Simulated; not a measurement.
## BAs under biaxial strain, [111] free

How do the gap, the valleys and the masses of BAs change in a film strained to its substrate, grown along [111]? The cell was relaxed beforehand at this level; its volume lies 0.3 % over that of the starting entry.

Calculated with an electronic-structure code; DFT r2SCAN, spin-orbit coupling, plane waves, PAW; PAW set soft_1.

## Step 1: Starting point

It takes space group F-43m (No. 216, cubic). The conventional cell has a = 4.782 Å, b = 4.782 Å, c = 4.782 Å, α = 90.00°, β = 90.00°, γ = 90.00°. Nearest to B lie 4 As at 2.07 Å. Nearest to As lie 4 B at 2.07 Å. Farther neighbours are not listed.

## Step 2: Tighter thresholds

The runs that follow take small differences, which need a base closer to rest than an ordinary relaxation gives.

Contents of input.yaml:

```yaml
crystal:
  lattice:
    - [0.0, 2.3912138753, 2.3912138753]
    - [2.3912138753, 0.0, 2.3912138753]
    - [2.3912138753, 2.3912138753, 0.0]
  atoms:
    - { symbol: B, position: [0.0, 0.0, 0.0] }
    - { symbol: As, position: [0.75, 0.75, 0.75] }
kpoints:
  mp_grid: { grid: [8, 8, 8] }
hamiltonian:
  xc: r2scan
  pseudopotentials: { kind: paw_fr, paw: { folder: soft_1 } }
scf:
  occupations: { method: fixed }
output:
  forces: true
  stress: true
  eigenvalues: true
magnetization:
  noncollinear: true
  spin_orbit: true
relax:
  adjacent_minimum: "off"
  f_tol: 0.001
  max_steps: 60
  cell: { stress_tol: 0.01 }
```

Run with:

```sh
dft run input.yaml --threads 4 --pin off --max-ram 9216MiB --backend cpu --events-out ev --progress --plain --runs-dir out
```

Numbers of over 12 decimals in the logs are rounded to 6 here.

Output:

```text
Engine: dft, x86_64-unknown-linux-gnu
Pseudopotentials: kind: paw_fr
Pseudopotential: B, paw, valence charge 3, recommended cutoff 500 eV (meta_gga), soft_1/B.paw
Pseudopotential: As, paw, valence charge 15, recommended cutoff 500 eV (meta_gga), soft_1/As.paw
Functional definition: r2SCAN
  parameter k0 = 0.174
  parameter k1 = 0.065
  parameter a1 = 4.9479
[...]
F+E_penalty+E_count = -5018.34356147 eV   max|allowed force component| = 2.125e-16 eV/Å   (the final SCF, on the basis selected at the relaxed cell)
  cell:  # Å, volume = 27.3455 Å³
    - [0.0, 2.3912138753, 2.3912138753]
    - [2.3912138753, 0.0, 2.3912138753]
    - [2.3912138753, 2.3912138753, 0.0]
  atoms:
    - { symbol: B, position: [0.0, 0.0, 0.0] }
    - { symbol: As, position: [0.75, 0.75, 0.75] }
[key lines of the parts left out:]
SCF converged after 5 iterations
Magnetization: |M| = 0.0000 μB,  M = (+0.0000, +0.0000, +0.0000) μB
Free energy (F): -5018.343561 eV
Fermi energy:    10.626505 eV
P = ⅓ Tr σ = 0.0011 GPa (0.011 kbar)
```

The job ended after 25 s (4 threads of Intel Xeon at 2.50GHz (Skylake/Cascade Lake), shared host; peak memory 0.54 GiB; 58 s of CPU time).

Little changed from the start: no atom moved by 0.005 Å and no cell edge by 0.1 %.

This step gave:

```yaml
free_energy: -5018.3436 eV
pressure: 0.001100 GPa
energy_per_atom: -2509.1718 eV
volume_per_atom: 13.67 Å³/atom
vbm_k: 0, 0, 0
cbm_k: 0, 0.375, 0.375
gap_on_the_ground_state_mesh: 1.318 eV
direct_gap_on_the_ground_state_mesh: 3.237 eV
```

## Step 3: Cell, strain +0 %

A self-consistent run at this geometry gives its density, potential and energy.

The unstrained member of the series.

input.yaml, as its differences from that of step 2:

```diff
@@ -14,3 +14,3 @@
 scf:
-  occupations: { method: fixed }
+  occupations: { method: gaussian, width: 0.02 }
 output:
@@ -22,6 +22 @@
   spin_orbit: true
-relax:
-  adjacent_minimum: "off"
-  f_tol: 0.001
-  max_steps: 60
-  cell: { stress_tol: 0.01 }
```

Output:

```text
[...]
Crystal: 2 atoms, lattice volume = 27.345 Å³
Basis set: ecut = 500 eV, 725 PW (Γ), exchange–correlation on 100×100×100 points (64 copies of the dense FFT grid, shifted against one another)
Bands: 26, of which v1, the nominal top of the filled ones, is band 18 counted from 1 (17 counted from 0)
[...]
k-point 1: bands = [... 14 lower, 10.0242, 10.0242, 10.1598, 10.1615, 14.1943, 14.1943, 14.5557, 14.5557, ... 4 higher]
  k-point 2: bands = [... 14 lower, 9.2658, 9.2658, 9.4064, 9.4085, 13.8898, 13.8898, 15.4076, 15.4076, ... 4 higher]
  k-point 28: bands = [... 14 lower, 4.7646, 4.9057, 5.1439, 5.1608, 16.2579, 16.2654, 17.0007, 17.0029, ... 4 higher]
[key lines of the parts left out:]
SCF converged after 8 iterations
Magnetization: |M| = 0.0000 μB,  M = (+0.0000, +0.0000, +0.0000) μB
Free energy (F): -5018.343561 eV
Fermi energy:    11.285308 eV
P = ⅓ Tr σ = 0.0011 GPa (0.011 kbar)
```

Wall time 13 s (4 threads); peak memory 0.52 GiB; 28 s of CPU time.

The pressure is 0.00 GPa.

The run ends at a pressure of 0.00 GPa.

## Step 4: Band edges, strain +0 %

The curvature is taken from levels at small steps around each extremum, in 13 directions and at two step lengths.

input.yaml, the sections that differ from step 3:

```yaml
scf:
  occupations: { method: gaussian, width: 0.01 }
  n_extra_bands: 16
output:
  eigenvalues: true
  eigenstates:
    kpoints:
      - [0.0, 0.3965997, 0.3965997]
      - [0.0, 0.399644288, 0.399644288]
      - [0.003044588, 0.3965997, 0.399644288]
      - [0.003044588, 0.399644288, 0.3965997]
      - [0.002152849, 0.398752549, 0.400905398]
      - [-0.002152849, 0.398752549, 0.3965997]
      - [0.002152849, 0.400905398, 0.398752549]
      - [-0.002152849, 0.3965997, 0.398752549]
      [... 98 more points cut here ...]
checkpoint:
  read: start.run
  write: ck
  compress: false
  write_wavefunctions: false
  write_every: 100000
# crystal, kpoints, hamiltonian, magnetization: as in step 3
```

Output:

```text
[...]
Crystal: 2 atoms, lattice volume = 27.345 Å³
Basis set: ecut = 500 eV, 725 PW (Γ), exchange–correlation on 100×100×100 points (64 copies of the dense FFT grid, shifted against one another)
Bands: 34, of which v1, the nominal top of the filled ones, is band 18 counted from 1 (17 counted from 0)
Symmetry: 24 space group operations + 24 with time reversal
[...]
k-point 0: bands = [... 14 lower, 10.6265, 10.6265, 10.6265, 10.6265, 13.8637, 13.8637, 14.0633, 14.0633, ... 12 higher]
  k-point 1: bands = [... 14 lower, 10.0242, 10.0242, 10.1598, 10.1615, 14.1943, 14.1943, 14.5557, 14.5557, ... 12 higher]
  k-point 2: bands = [... 14 lower, 9.2658, 9.2658, 9.4064, 9.4085, 13.8898, 13.8898, 15.4076, 15.4076, ... 12 higher]
  k-point 28: bands = [... 14 lower, 4.7646, 4.9057, 5.1439, 5.1608, 16.2579, 16.2654, 17.0007, 17.0029, ... 12 higher]
[key lines of the parts left out:]
SCF converged after 2 iterations
Magnetization: |M| = 0.0000 μB,  M = (+0.0000, +0.0000, +0.0000) μB
Free energy (F): -5018.343561 eV
Fermi energy:    11.285432 eV
```

The job ended after 25 s (4 threads; peak memory 0.52 GiB; 72 s of CPU time).

Principal masses from central differences at 0.008 and 0.03 1/Å; none where several bands meet, where no mass tensor could be fitted or where the gap at the point is too small for a parabola. Band extrema:

| band | point | k1 | k2 | k3 | valleys in the zone | degeneracy | E - E_VBM (eV) | direct gap there (eV) | m1 (m_e) | m2 (m_e) | m3 (m_e) | DOS mass of one valley (m_e) | conductivity mass (m_e) | non-parabolicity (1/eV) |
| --- | --- | --- | --- | --- | --- | --- | --- | --- | --- | --- | --- | --- | --- | --- |
| conduction | Γ-X | 0 | 0.3966 | 0.3966 | 6 | 2 | 1.306 | 5.354 | 0.209 | 0.209 | 1.07 | 0.359 | 0.285 | - |
| valence | Γ | 0 | 0 | 0 | 1 | 4 | 0 | 3.237 | - | - | - | - | - | - |

The gap is 1.306 eV.

## Step 5: Cell, strain -0.5 %

The strain in the plane is imposed. The free axis is adjusted in a few runs until its stress vanishes, with the ions relaxed where symmetry leaves them free; the last run is shown.

input.yaml, the sections that differ from step 4:

```yaml
crystal:
  lattice:
    - [0.0096558551, 2.388913661, 2.388913661]
    - [2.388913661, 0.0096558551, 2.388913661]
    - [2.388913661, 2.388913661, 0.0096558551]
  atoms:
    - { symbol: B, position: [0.0, 0.0, 0.0] }
    - { symbol: As, position: [0.75, 0.75, 0.75] }
scf:
  occupations: { method: gaussian, width: 0.02 }
output:
  forces: true
  stress: true
  eigenvalues: true
relax:
  adjacent_minimum: "off"
  f_tol: 0.001
  max_steps: 60
# kpoints, hamiltonian, magnetization: as in step 4
# checkpoint: removed
```

Output:

```text
[...]
k-point 64: bands = [... 14 lower, 8.7174, 8.7174, 8.8632, 8.8632, 13.7841, 13.7841, 15.7619, 15.7619, ... 4 higher]
--- Relaxed structure (4 steps of the walk, 4 accepted, 0 SCFs on fresh bases) ---
  F+E_penalty+E_count = -5018.34191712 eV   max|allowed force component| = 8.877e-6 eV/Å
  atoms:
    - { symbol: B, position: [-0.000166988, -0.000166988, -0.000166988] }
    - { symbol: As, position: [0.750167, 0.750167, 0.750167] }
[key lines of the parts left out:]
SCF converged after 2 iterations
Magnetization: |M| = 0.0000 μB,  M = (+0.0000, +0.0000, +0.0000) μB
Free energy (F): -5018.341917 eV
Fermi energy:    11.429325 eV
P = ⅓ Tr σ = 1.2952 GPa (12.952 kbar)
```

Run time: 79 s. Hardware: 4 threads; peak memory 0.6 GiB; 3.2 min of CPU time.

No atom moved by 0.005 Å in the relaxation.

With a free strain of +0.11 %, built into this cell, the stress on the free axis is gone.

## Step 6: Band edges, strain -0.5 %

Contents of input.yaml:

```yaml
crystal:
  lattice:
    - [0.0096558551, 2.388913661, 2.388913661]
    - [2.388913661, 0.0096558551, 2.388913661]
    - [2.388913661, 2.388913661, 0.0096558551]
  atoms:
    - { symbol: B, position: [-0.0001669883, -0.0001669883, -0.0001669883] }
    - { symbol: As, position: [0.7501669883, 0.7501669883, 0.7501669883] }
kpoints:
  mp_grid: { grid: [8, 8, 8] }
hamiltonian:
  xc: r2scan
  pseudopotentials: { kind: paw_fr, paw: { folder: soft_1 } }
scf:
  occupations: { method: gaussian, width: 0.01 }
  n_extra_bands: 16
output:
  eigenvalues: true
  eigenstates:
    kpoints:
      - [-0.000412346, 0.397557226, 0.397557226]
      - [-0.000400052, 0.400598885, 0.400598885]
      - [0.002629313, 0.39756952, 0.400598885]
      - [0.002629313, 0.400598885, 0.39756952]
      - [0.001747125, 0.399716697, 0.401858782]
      - [-0.002554431, 0.39969931, 0.397557226]
      - [0.001747125, 0.401858782, 0.399716697]
      - [-0.002554431, 0.397557226, 0.39969931]
      [... 98 more points cut here ...]
magnetization:
  noncollinear: true
  spin_orbit: true
checkpoint:
  read: start.run
  write: ck
  compress: false
  write_wavefunctions: false
  write_every: 100000
```

Output:

```text
[...]
Crystal: 2 atoms, lattice volume = 27.101 Å³
Basis set: ecut = 500 eV, 707 PW (Γ), exchange–correlation on 100×100×100 points (64 copies of the dense FFT grid, shifted against one another)
Bands: 34, of which v1, the nominal top of the filled ones, is band 18 counted from 1 (17 counted from 0)
Symmetry: 6 space group operations + 6 with time reversal
[...]
k-point 0: bands = [... 14 lower, 10.7533, 10.7533, 10.7837, 10.7837, 13.9993, 13.9993, 14.1919, 14.1919, ... 12 higher]
  k-point 1: bands = [... 14 lower, 10.1481, 10.1500, 10.2899, 10.2919, 14.3384, 14.3609, 14.6816, 14.7124, ... 12 higher]
  k-point 2: bands = [... 14 lower, 9.3818, 9.3822, 9.5258, 9.5280, 14.0522, 14.0554, 15.5514, 15.5576, ... 12 higher]
  k-point 64: bands = [... 14 lower, 8.7174, 8.7174, 8.8632, 8.8632, 13.7841, 13.7841, 15.7619, 15.7619, ... 12 higher]
[key lines of the parts left out:]
SCF converged after 2 iterations
Magnetization: |M| = 0.0000 μB,  M = (+0.0000, +0.0000, +0.0000) μB
Free energy (F): -5018.341917 eV
Fermi energy:    11.429530 eV
```

Wall time 31 s (4 threads); peak memory 0.58 GiB.

Principal masses from central differences at 0.008 and 0.03 1/Å; none where several bands meet, where no mass tensor could be fitted or where the gap at the point is too small for a parabola; none for the valence maximum, since another band lies close below it and the curvature changes within a few kT or between the two step lengths. Band extrema:

| band | point | k1 | k2 | k3 | valleys in the zone | degeneracy | E - E_VBM (eV) | direct gap there (eV) | m1 (m_e) | m2 (m_e) | m3 (m_e) | DOS mass of one valley (m_e) | conductivity mass (m_e) | non-parabolicity (1/eV) |
| --- | --- | --- | --- | --- | --- | --- | --- | --- | --- | --- | --- | --- | --- | --- |
| conduction | Γ-X | -4.00e-4 | 0.3976 | 0.3976 | 6 | 2 | 1.279 | 5.378 | 0.198 | 0.219 | 1.07 | 0.36 | 0.285 | - |
| valence | Γ | 0 | 0 | 0 | 1 | 2 | 0 | 3.216 | - | - | - | - | - | - |

The gap is 1.279 eV, -27 meV against the first member of the series.

## Step 7: Cell, strain +0.5 %

input.yaml, the sections that differ from step 6:

```yaml
crystal:
  lattice:
    - [-0.0096558551, 2.3935140896, 2.3935140896]
    - [2.3935140896, -0.0096558551, 2.3935140896]
    - [2.3935140896, 2.3935140896, -0.0096558551]
  atoms:
    - { symbol: B, position: [0.0, 0.0, 0.0] }
    - { symbol: As, position: [0.75, 0.75, 0.75] }
scf:
  occupations: { method: gaussian, width: 0.02 }
output:
  forces: true
  stress: true
  eigenvalues: true
relax:
  adjacent_minimum: "off"
  f_tol: 0.001
  max_steps: 60
# kpoints, hamiltonian, magnetization: as in step 6
# checkpoint: removed
```

Output:

```text
[...]
Crystal: 2 atoms, lattice volume = 27.590 Å³
Basis set: ecut = 500 eV, 719 PW (Γ), exchange–correlation on 100×100×100 points (64 copies of the dense FFT grid, shifted against one another)
Bands: 26, of which v1, the nominal top of the filled ones, is band 18 counted from 1 (17 counted from 0)
[...]
k-point 64: bands = [... 14 lower, 8.3864, 8.3864, 8.5313, 8.5313, 13.2252, 13.2252, 15.3964, 15.3964, ... 4 higher]
--- Relaxed structure (4 steps of the walk, 4 accepted, 0 SCFs on fresh bases) ---
  F+E_penalty+E_count = -5018.34196271 eV   max|allowed force component| = 3.759e-5 eV/Å
  atoms:
    - { symbol: B, position: [0.000159494, 0.000159494, 0.000159494] }
    - { symbol: As, position: [0.749841, 0.749841, 0.749841] }
[key lines of the parts left out:]
SCF converged after 2 iterations
Magnetization: |M| = 0.0000 μB,  M = (+0.0000, +0.0000, +0.0000) μB
Free energy (F): -5018.341963 eV
Fermi energy:    11.158451 eV
P = ⅓ Tr σ = -1.2316 GPa (-12.316 kbar)
```

The job ended after 63 s (4 threads; peak memory 0.61 GiB).

Hardly anything moved in the relaxation; the energy changed by under 0.2 meV an atom.

With a free strain of -0.11 %, built into this cell, the stress on the free axis is gone.

## Step 8: Band edges, strain +0.5 %

Contents of input.yaml:

```yaml
crystal:
  lattice:
    - [-0.0096558551, 2.3935140896, 2.3935140896]
    - [2.3935140896, -0.0096558551, 2.3935140896]
    - [2.3935140896, 2.3935140896, -0.0096558551]
  atoms:
    - { symbol: B, position: [0.0001594938, 0.0001594938, 0.0001594938] }
    - { symbol: As, position: [0.7498405062, 0.7498405062, 0.7498405062] }
kpoints:
  mp_grid: { grid: [8, 8, 8] }
hamiltonian:
  xc: r2scan
  pseudopotentials: { kind: paw_fr, paw: { folder: soft_1 } }
scf:
  occupations: { method: gaussian, width: 0.01 }
  n_extra_bands: 16
output:
  eigenvalues: true
  eigenstates:
    kpoints:
      - [0.000356591, 0.397172481, 0.397172481]
      - [0.000344297, 0.400219998, 0.400219998]
      - [0.003404108, 0.397160187, 0.400219998]
      - [0.003404108, 0.400219998, 0.397160187]
      - [0.002502818, 0.399318708, 0.401482321]
      - [-0.001807022, 0.399336094, 0.397172481]
      - [0.002502818, 0.401482321, 0.399318708]
      - [-0.001807022, 0.397172481, 0.399336094]
      [... 98 more points cut here ...]
magnetization:
  noncollinear: true
  spin_orbit: true
checkpoint:
  read: start.run
  write: ck
  compress: false
  write_wavefunctions: false
  write_every: 100000
```

Output:

```text
[...]
Crystal: 2 atoms, lattice volume = 27.590 Å³
Basis set: ecut = 500 eV, 719 PW (Γ), exchange–correlation on 100×100×100 points (64 copies of the dense FFT grid, shifted against one another)
Bands: 34, of which v1, the nominal top of the filled ones, is band 18 counted from 1 (17 counted from 0)
Symmetry: 6 space group operations + 6 with time reversal
[...]
k-point 0: bands = [... 14 lower, 10.4728, 10.4728, 10.5044, 10.5044, 13.7070, 13.7070, 13.8814, 13.8814, ... 12 higher]
  k-point 1: bands = [... 14 lower, 9.8947, 9.8961, 10.0358, 10.0377, 14.0215, 14.0396, 14.3882, 14.4043, ... 12 higher]
  k-point 2: bands = [... 14 lower, 9.1479, 9.1484, 9.2912, 9.2933, 13.7244, 13.7274, 15.2442, 15.2484, ... 12 higher]
  k-point 64: bands = [... 14 lower, 8.3864, 8.3864, 8.5313, 8.5313, 13.2252, 13.2252, 15.3964, 15.3964, ... 12 higher]
[key lines of the parts left out:]
SCF converged after 2 iterations
Magnetization: |M| = 0.0000 μB,  M = (+0.0000, +0.0000, +0.0000) μB
Free energy (F): -5018.341963 eV
Fermi energy:    11.158655 eV
```

The job ended after 32 s (4 threads; peak memory 0.6 GiB).

Principal masses from central differences at 0.008 and 0.03 1/Å; none where several bands meet, where no mass tensor could be fitted or where the gap at the point is too small for a parabola; none for the valence maximum, since another band lies close below it and the curvature changes within a few kT or between the two step lengths. Band extrema:

| band | point | k1 | k2 | k3 | valleys in the zone | degeneracy | E - E_VBM (eV) | direct gap there (eV) | m1 (m_e) | m2 (m_e) | m3 (m_e) | DOS mass of one valley (m_e) | conductivity mass (m_e) | non-parabolicity (1/eV) |
| --- | --- | --- | --- | --- | --- | --- | --- | --- | --- | --- | --- | --- | --- | --- |
| conduction | Γ-X | 4.00e-4 | 0.3972 | 0.3972 | 6 | 2 | 1.297 | 5.319 | 0.2 | 0.22 | 1.07 | 0.361 | 0.286 | - |
| valence | Γ | 0 | 0 | 0 | 1 | 2 | 0 | 3.203 | - | - | - | - | - | - |

The gap is 1.297 eV, -9 meV against the first member of the series.

## Step 9: Cell, strain -1 %

input.yaml, the sections that differ from step 8:

```yaml
crystal:
  lattice:
    - [0.0193117102, 2.3866134467, 2.3866134467]
    - [2.3866134467, 0.0193117102, 2.3866134467]
    - [2.3866134467, 2.3866134467, 0.0193117102]
  atoms:
    - { symbol: B, position: [0.0, 0.0, 0.0] }
    - { symbol: As, position: [0.75, 0.75, 0.75] }
scf:
  occupations: { method: gaussian, width: 0.02 }
output:
  forces: true
  stress: true
  eigenvalues: true
relax:
  adjacent_minimum: "off"
  f_tol: 0.001
  max_steps: 60
# kpoints, hamiltonian, magnetization: as in step 8
# checkpoint: removed
```

Output:

```text
[...]
Crystal: 2 atoms, lattice volume = 26.858 Å³
Basis set: ecut = 500 eV, 677 PW (Γ), exchange–correlation on 100×100×100 points (64 copies of the dense FFT grid, shifted against one another)
Bands: 26, of which v1, the nominal top of the filled ones, is band 18 counted from 1 (17 counted from 0)
[...]
k-point 64: bands = [... 14 lower, 8.8877, 8.8877, 9.0340, 9.0340, 14.0708, 14.0708, 15.9495, 15.9495, ... 4 higher]
--- Relaxed structure (4 steps of the walk, 4 accepted, 0 SCFs on fresh bases) ---
  F+E_penalty+E_count = -5018.33690359 eV   max|allowed force component| = 2.532e-5 eV/Å
  atoms:
    - { symbol: B, position: [-0.000341778, -0.000341778, -0.000341778] }
    - { symbol: As, position: [0.750342, 0.750342, 0.750342] }
[key lines of the parts left out:]
SCF converged after 2 iterations
Magnetization: |M| = 0.0000 μB,  M = (+0.0000, +0.0000, +0.0000) μB
Free energy (F): -5018.336904 eV
Fermi energy:    11.575060 eV
P = ⅓ Tr σ = 2.6526 GPa (26.526 kbar)
```

The job ended after 82 s (4 threads; peak memory 0.59 GiB).

No atom moved by 0.005 Å in the relaxation.

With a free strain of +0.21 %, built into this cell, the stress on the free axis is gone.

[end of part 1 of 3]

[Launcher and loader lines and one remark on files are left out of these logs.]

[Logs are printed without paths, hosts, clocks, repeated set-up lines and the standing remarks that a program may print on its own settings, such as how far it seeks lower states.]

[Hosts, paths, dates, database ids (printed as entryN), source tags and the programs' standing remarks are cut or masked in the printed files.]
